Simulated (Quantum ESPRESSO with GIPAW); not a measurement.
# 15N assignment in Ge3N4

The values are calculated: DFT, PBEsol, plane-wave PAW (pslibrary 1.0.0 recipes), scalar-relativistic, GIPAW shieldings (Quantum ESPRESSO with GIPAW, a patched development version). Shieldings are without the macroscopic shape term, which is common to all sites.

```
Ge N
1.0
     8.05093    0.00000    0.00000
    -4.02547    6.97231    0.00000
     0.00000    0.00000    3.08352
Ge N
6 8
Direct
  0.16904 0.76239 0.25000
  0.40666 0.16904 0.75000
  0.76239 0.59334 0.75000
  0.23761 0.40666 0.25000
  0.59334 0.83096 0.25000
  0.83096 0.23761 0.75000
  0.30516 0.33052 0.75000
  0.33052 0.02536 0.25000
  0.02536 0.69484 0.75000
  0.97464 0.30516 0.25000
  0.69484 0.66948 0.25000
  0.66948 0.97464 0.75000
  0.33333 0.66667 0.25000
  0.66667 0.33333 0.75000
```

The cell is a computed entry of the Materials Project; it need not be the form that is stable at ambient conditions. The coordinates shown are those after relaxation (atoms relaxed).

The N sites:

```csv
site,atom no.,atoms in cell,site symmetry,surroundings,bonds (Å)
N(1),7,6,m,bound to Ge3,1.84 to 1.85
N(2),13,2,-6,bound to Ge3,1.834
```

The lines to be assigned:

```csv
line,σ_iso (ppm),relative area,span (ppm),skew
A,111.7,3,23.8,0.60
B,81.1,1,18.0,1.00
```

Simulated spectrum: 15N static powder, 9.4 T (40.6 MHz), lines broadened by 1.0 ppm; the axis counts ppm from the isotropic position of the most shielded site, as −Δσ; rigid lattice, with dipolar and J couplings left out.

offset (ppm), intensity and a bar:
```
     42.7       0.00 
     40.7       0.00 
     38.8       0.01 
     36.8       0.37 ###########
     36.2       0.62 ###################
     35.0       0.36 ###########
     33.1       0.23 #######
     31.1       0.19 ######
     29.3       0.16 #####
     27.3       0.14 ####
     25.4       0.13 ####
     23.6       0.12 ####
     21.6       0.11 ###
     19.7       0.10 ###
     17.7       0.01 
     15.9       0.00 
     14.0       0.00 
     12.0       0.01 
     10.2       0.05 ##
      8.2       0.56 #################
      6.3       0.71 #####################
      4.8       1.00 ##############################
      4.5       0.96 #############################
      2.5       0.60 ##################
      0.6       0.48 ###############
     -1.4       0.42 #############
     -3.2       0.38 ###########
     -5.2       0.34 ##########
     -7.1       0.32 ##########
     -8.9       0.30 #########
    -10.9       0.28 ########
    -12.8       0.26 ########
    -14.6       0.06 ##
    -16.6       0.00 
    -18.6       0.00 
    -20.4       0.00
```

Most prominent maxima (ppm: height): 36.2: 0.62, 4.8: 1.00.

Assign each line to a crystallographic site.

A: A is N(1) (bound to Ge3); B is N(2) (bound to Ge3). The areas settle A and B, whose multiplicities are unique. N(2) lies on an axis of order three or more, which demands an axial or isotropic tensor.

Wall times in the study that this comes from, which may hold more runs than are used here (PBEsol, Ge3N4, 14 atoms, k-mesh 4×4×9, cutoff 55 Ry), all on 8 MPI ranks of Arm Neoverse V1, shared host:

| program | run | wall time |
| --- | --- | --- |
| Quantum ESPRESSO's pw.x | SCF | 94 s |
| Quantum ESPRESSO's gipaw.x | NMR shieldings | 40 min |

Each time is that of one step. Some steps read the files of earlier runs, which need not all be listed here.

[Banner, clock, file and message-heading lines were taken out of the pw.x and gipaw.x logs.]

[Logs are printed without paths, hosts, clocks, repeated set-up lines and the standing remarks that a program may print on its own settings, such as how far it seeks lower states.]

[Hosts, paths, dates, database ids (printed as entryN), source tags and the programs' standing remarks are cut or masked in the printed files.]

[This study's Quantum ESPRESSO runs used a patched development version (8.0dev).]
